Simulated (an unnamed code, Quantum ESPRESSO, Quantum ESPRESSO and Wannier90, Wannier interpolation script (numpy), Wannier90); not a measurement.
## Berry curvature and Hall response of TiAu

How large a transverse current does the Berry curvature of TiAu drive, and how does it follow the filling?

Main program and level: Quantum ESPRESSO and Wannier90; PBE, plane waves, spinors with spin–orbit coupling; Wannier interpolation.

This is a report of a sequence of runs, with most program output left out.

### 1. The structure

It takes space group Pmma (No. 51, orthorhombic). Conventional cell: a = 4.615 Å, b = 2.955 Å, c = 4.948 Å, α = 90.00°, β = 90.00°, γ = 90.00°. Nearest to Ti lie 8 Au at 2.83 to 2.90 Å and 4 Ti at 2.91 to 2.96 Å. Nearest to Au lie 8 Ti at 2.83 to 2.90 Å and 4 Au at 2.89 to 2.96 Å. Farther neighbours are not listed.

The cell is taken from the Materials Project. The cell comes from a database of computed structures and need not be a phase that has been made.

### 2. Self-consistent run

Anomalous and spin Hall currents need spin–orbit coupling here, so the states are spinors from the start. The run fixes the density and the energy scale for the windows of the Wannier step. With the coupling on, the direction of the moments lowers the symmetry and decides which components may be finite.

Starting order: parallel moments, majority spin along (0.00, 0.00, 1.00).

Contents of scf.in:

```
&control
  calculation = 'scf', prefix = 'w', outdir = './tmp', pseudo_dir = './pseudo'
/
&system
  ibrav = 0, nat = 4, ntyp = 2
  ecutwfc = 50
  occupations = 'smearing', smearing = 'fd', degauss = 0.003675
  nbnd = 107
  noncolin = .true., lspinorb = .true.
  starting_magnetization(1) = 0.125, angle1(1) = 0.0000, angle2(1) = 0.0000
/
&electrons
  conv_thr = 1e-09, mixing_beta = 0.7, mixing_mode = 'plain', electron_maxstep = 100
/
CELL_PARAMETERS angstrom
 4.61507137 0.00000000 0.00000000
 0.00000000 2.95519440 0.00000000
 0.00000000 0.00000000 4.94751300
ATOMIC_SPECIES
 Ti 1.0 Ti.upf
 Au 1.0 Au.upf
ATOMIC_POSITIONS crystal
 Ti 0.25000000 0.00000000 0.82019051
 Ti 0.75000000 0.00000000 0.17980949
 Au 0.25000000 0.50000000 0.32411048
 Au 0.75000000 0.50000000 0.67588952
K_POINTS automatic
 4 6 4 0 0 0
```

Command:

```bash
$ OMP_NUM_THREADS=1 mpirun -n 4 pw.x -nk 4 -in scf.in > scf.out
```

The job ended after 2.4 min (4 MPI ranks of Arm Neoverse V1, shared host; 9.6 min of CPU time).

This step gave:

```yaml
fermi_energy: 17.79 eV
magnetization: 0, 0, 1.7 μB
absolute_magnetization: 1.77 μB
```

Spin moment in the sphere by atom:

| atom | x (μB) | y (μB) | z (μB) | size |
| --- | --- | --- | --- | --- |
| Ti1 | 0.000 | 0.000 | 0.691 | 0.691 |
| Ti2 | 0.000 | 0.000 | 0.691 | 0.691 |
| Au3 | 0.000 | 0.000 | 0.017 | 0.017 |
| Au4 | 0.000 | 0.000 | 0.017 | 0.017 |

The run ends ferromagnetic, in the typed pattern.

### 3. States along a path

A path that lies mostly off the mesh serves as the test of the interpolation.

Contents of bands.in:

```
&control
  calculation = 'bands', prefix = 'w', outdir = './tmp', pseudo_dir = './pseudo', verbosity = 'low'
/
&system
  ibrav = 0, nat = 4, ntyp = 2
  ecutwfc = 50
  occupations = 'smearing', smearing = 'fd', degauss = 0.003675
  nbnd = 107
  noncolin = .true., lspinorb = .true.
  starting_magnetization(1) = 0.125, angle1(1) = 0.0000, angle2(1) = 0.0000
/
&electrons
  conv_thr = 1e-09, mixing_beta = 0.7, mixing_mode = 'plain', electron_maxstep = 100, diago_full_acc = .true.
/
CELL_PARAMETERS angstrom
 4.61507137 0.00000000 0.00000000
 0.00000000 2.95519440 0.00000000
 0.00000000 0.00000000 4.94751300
ATOMIC_SPECIES
 Ti 1.0 Ti.upf
 Au 1.0 Au.upf
ATOMIC_POSITIONS crystal
 Ti 0.25000000 0.00000000 0.82019051
 Ti 0.75000000 0.00000000 0.17980949
 Au 0.25000000 0.50000000 0.32411048
 Au 0.75000000 0.50000000 0.67588952
K_POINTS crystal_b
6
 0.00000000 0.00000000 0.00000000 10
 0.50000000 0.00000000 0.00000000 10
 0.50000000 0.50000000 0.00000000 10
 0.00000000 0.50000000 0.00000000 10
 0.00000000 0.00000000 0.00000000 10
 0.00000000 0.00000000 0.50000000 10
```

Command:

```bash
$ OMP_NUM_THREADS=1 mpirun -n 4 pw.x -nk 4 -in bands.in > bands.out
```

The job ended after 26 s (4 MPI ranks).

The run ended with an error.

### 4. Non-self-consistent run

This interface needs every point of a uniform mesh, without symmetry, and many empty states for the outer window.

Contents of nscf.in:

```
&control
  calculation = 'nscf', prefix = 'w', outdir = './tmp', pseudo_dir = './pseudo', verbosity = 'low'
/
&system
  ibrav = 0, nat = 4, ntyp = 2
  ecutwfc = 50
  occupations = 'smearing', smearing = 'fd', degauss = 0.003675
  nbnd = 178
  noncolin = .true., lspinorb = .true.
  starting_magnetization(1) = 0.125, angle1(1) = 0.0000, angle2(1) = 0.0000
  nosym = .true., noinv = .true.
/
&electrons
  conv_thr = 1e-09, mixing_beta = 0.7, mixing_mode = 'plain', electron_maxstep = 100, diago_full_acc = .true.
/
CELL_PARAMETERS angstrom
 4.61507137 0.00000000 0.00000000
 0.00000000 2.95519440 0.00000000
 0.00000000 0.00000000 4.94751300
ATOMIC_SPECIES
 Ti 1.0 Ti.upf
 Au 1.0 Au.upf
ATOMIC_POSITIONS crystal
 Ti 0.25000000 0.00000000 0.82019051
 Ti 0.75000000 0.00000000 0.17980949
 Au 0.25000000 0.50000000 0.32411048
 Au 0.75000000 0.50000000 0.67588952
K_POINTS crystal
36
 0.0000000000 0.0000000000 0.0000000000 0.02777778
 0.0000000000 0.0000000000 0.3333333333 0.02777778
 0.0000000000 0.0000000000 0.6666666667 0.02777778
 ... (the rest of the uniform mesh)
```

Command:

```bash
$ OMP_NUM_THREADS=1 mpirun -n 4 pw.x -nk 4 -in nscf.in > nscf.out
```

Wall time 3.1 min (4 MPI ranks); 12 min of CPU time.

### 5. Overlaps, projections and spin matrices

Overlaps between neighbouring points give spreads and the position operator; the spin matrices serve the spin current.

Contents of pw2wan.in:

```
&inputpp
  outdir = './tmp', prefix = 'w', seedname = 'w'
  write_mmn = .true., write_amn = .true., write_spn = .true., spn_formatted = .true.
/
```

Command:

```bash
$ OMP_NUM_THREADS=1 mpirun -n 4 pw2wannier90.x -in pw2wan.in > pw2wannier90.out
```

Wall time 34 s (4 MPI ranks).

### 6. Subspace and localisation

Wannier90 first disentangles the subspace, then fixes the gauge.

Contents of w.win:

```
num_wann = 72
num_bands = 146
exclude_bands = 1-32
dis_win_max = 57.68
dis_froz_max = 19.79
dis_num_iter = 200
dis_conv_tol = 1e-7
dis_mix_ratio = 0.8
num_iter = 200
conv_tol = 1e-6
conv_window = 4
num_print_cycles = 50
guiding_centres = true
spinors = true
spn_formatted = true
write_u_matrices = true
begin projections
f=0.250000,0.000000,0.820191:s;p;d
f=0.750000,0.000000,0.179809:s;p;d
f=0.250000,0.500000,0.324110:s;p;d
f=0.750000,0.500000,0.675890:s;p;d
end projections
begin unit_cell_cart
ang
 4.61507137 0.00000000 0.00000000
 0.00000000 2.95519440 0.00000000
 0.00000000 0.00000000 4.94751300
end unit_cell_cart
begin atoms_frac
Ti 0.25000000 0.00000000 0.82019051
Ti 0.75000000 0.00000000 0.17980949
Au 0.25000000 0.50000000 0.32411048
Au 0.75000000 0.50000000 0.67588952
end atoms_frac
mp_grid = 3 4 3
begin kpoints
 0.0000000000 0.0000000000 0.0000000000
 0.0000000000 0.0000000000 0.3333333333
 0.0000000000 0.0000000000 0.6666666667
 ... (the rest of the uniform mesh)
end kpoints
```

Command:

```bash
$ OMP_NUM_THREADS=1 mpirun -n 4 wannier90.x w > wannier90.out
```

Wannier90's subspace iteration was stopped at its cap, which is common practice; the check of the interpolation is the first test of the model.

This step gave:

* gauge-invariant spread: 54.89 Å²
* diagonal spread: 0.009066 Å²
* off-diagonal spread: 13.56 Å²
* total spread: 68.45 Å²

### 7. Hall conductivity by postw90

postw90 sums the same curvature point by point at zero temperature, here on a coarse mesh as a check of size and sign.

Contents of w.win:

```
(the same file with)
berry = true
berry_task = ahc
berry_kmesh = 9 12 9
berry_curv_adpt_kmesh = 3
berry_curv_adpt_kmesh_thresh = 100
fermi_energy_min = 16.7923
fermi_energy_max = 18.7923
fermi_energy_step = 0.1
```

Command:

```bash
$ OMP_NUM_THREADS=1 mpirun -n 4 postw90.x w > ahc.out
```

T = 0 K, mesh [9, 12, 9]. The anomalous Hall conductivity by shift of the Fermi energy, zero at the Fermi energy typed for the model:

| shift of the Fermi energy (eV) | yz (S/cm) | zx (S/cm) | xy (S/cm) |
| --- | --- | --- | --- |
| -1.000 | 12.5 | 39.7 | 259 |
| -0.900 | 7.6 | 16.5 | -47.9 |
| -0.800 | -36.4 | -0.9 | 126 |
| -0.700 | -16.1 | 10.6 | -5.3 |
| -0.600 | -40 | 25.4 | -266 |
| -0.500 | -24.5 | -90.9 | -200 |
| -0.400 | -47.1 | 2.1 | -616 |
| -0.300 | -34.2 | -35.3 | -194 |
| -0.200 | -3.4 | -20.8 | -65.2 |
| -0.100 | 7.9 | -17.3 | -38.8 |
| 0.000 | -5.1 | -4.8 | -20.5 |
| 0.100 | -5.8 | 8.1 | -145 |
| 0.200 | 18.9 | 60.3 | -930 |
| 0.300 | -15.3 | 1.4 | -1275 |
| 0.400 | 7.1 | 15.8 | -480 |
| 0.500 | -26.1 | 4.3 | -121 |
| 0.600 | 0.1 | -28.2 | 661 |
| 0.700 | -41.7 | 33.3 | 126 |
| 0.800 | 9.1 | -16.8 | 431 |
| 0.900 | 24.4 | 19.8 | 538 |
| 1.000 | -27.1 | 13.3 | 237 |

The scan is centred on the Fermi energy typed for the model. At zero temperature and on this coarse mesh it is a rough check.

### 8. Sums over the zone

Now the model is summed over the zone. Several meshes show the convergence; the finer ones use the symmetry of the state to skip equivalent points.

A script takes Wannier90's subspace and gauge as they are, with no iterations of its own, and reads the exact spin matrices. Pairs of states closer than 0.02 eV are damped in the spin and orbital sums (the key broadening serves the optics alone). Meshes are rounded to multiples of the Wannier mesh, and the results are averaged over the point group, which imposes its zeros and equalities. Vectors are given as (σ_yz, σ_zx, σ_xy). The axis is that of the majority spin, which the programs print as a positive magnetization (up less down electrons); the magnetic moment of electrons points against their spin, so papers that count along it give the other sign.

Contents of berry.in:

```
seed = w
model = wannier90
reduce_mesh = true
fermi_energy = 17.79225
temperature = 100
threads = 4
electrons = 30
moments = -0.000 0.000 0.691  0.000 0.000 0.691  -0.000 -0.000 0.017  0.000 -0.000 0.017
meshes = 9 12 9  18 24 18  27 36 27
outer_window = 8.74 57.68
frozen_window = 8.74 19.79
broadening = 0.1
plane = -0.5 -0.0 -0.5  1 0 0  0 0 1
plane_points = 61
node_window = 0.2
node_mesh = 10
```

Command:

```bash
$ python berry.py berry.in
```

Run time: 1.7 min. Hardware: 4 threads; peak memory 0.88 GiB.

The model could not be held against a path, so its sums are not taken as properties.

Read from the output:

```yaml
least_singular_value_of_the_projections: 0.1465
```

### 9. Spin Hall conductivity by postw90

postw90 gives one component by its own formula, as a check of size and sign.

Contents of w.win:

```
(the same file with)
berry = true
berry_task = shc
shc_method = qiao
berry_kmesh = 9 12 9
shc_alpha = 3
shc_beta = 1
shc_gamma = 2
kubo_adpt_smr = false
kubo_smr_fixed_en_width = 0.1
fermi_energy_min = 16.7923
fermi_energy_max = 18.7923
fermi_energy_step = 0.1
```

Command:

```bash
$ OMP_NUM_THREADS=1 mpirun -n 4 postw90.x w > shc.out
```

The component asked for, y:zx, has its spin off the axis of the moments.

T = 0 K, mesh [9, 12, 9]. The spin Hall conductivity, y:zx by shift of the Fermi energy, zero at the Fermi energy typed for the model:

| shift of the Fermi energy (eV) | spin Hall conductivity, y:zx ((hbar/e) S/cm) |
| --- | --- |
| -1.000 | 147 |
| -0.900 | 168 |
| -0.800 | -344 |
| -0.700 | -100 |
| -0.600 | 44.3 |
| -0.500 | 33.2 |
| -0.400 | -359 |
| -0.300 | -262 |
| -0.200 | 82.8 |
| -0.100 | 331 |
| 0.000 | 23.9 |
| 0.100 | 92.4 |
| 0.200 | 22.8 |
| 0.300 | 10.9 |
| 0.400 | 129 |
| 0.500 | 22.9 |
| 0.600 | -102 |
| 0.700 | 48.1 |
| 0.800 | 81.4 |
| 0.900 | 243 |
| 1.000 | 477 |

The scan is centred on the Fermi energy typed for the model. At zero temperature and on this coarse mesh it is a rough check.

### 10. Results

```json
{
  "Hall conductivities": "none obtained"
}
```

What this shows: No Hall value is taken from this chain: the model could not be checked on a path, as told above.

[Logs and program files are shortened in this print: banners, set-up blocks, solver, clock and traceback lines can be left out without a mark of their own.]

[Logs are printed without paths, hosts, clocks, repeated set-up lines and the standing remarks that a program may print on its own settings, such as how far it seeks lower states.]

[Hosts, paths, dates, database ids (printed as entryN), source tags and the programs' standing remarks are cut or masked in the printed files.]

[Where a cell is said to come from a database of computed structures, the database is the Materials Project.]

[Lattice constants of own cells that a recipe calls measured were typed without a cited source.]

[This study's Quantum ESPRESSO runs used version 7.5.]
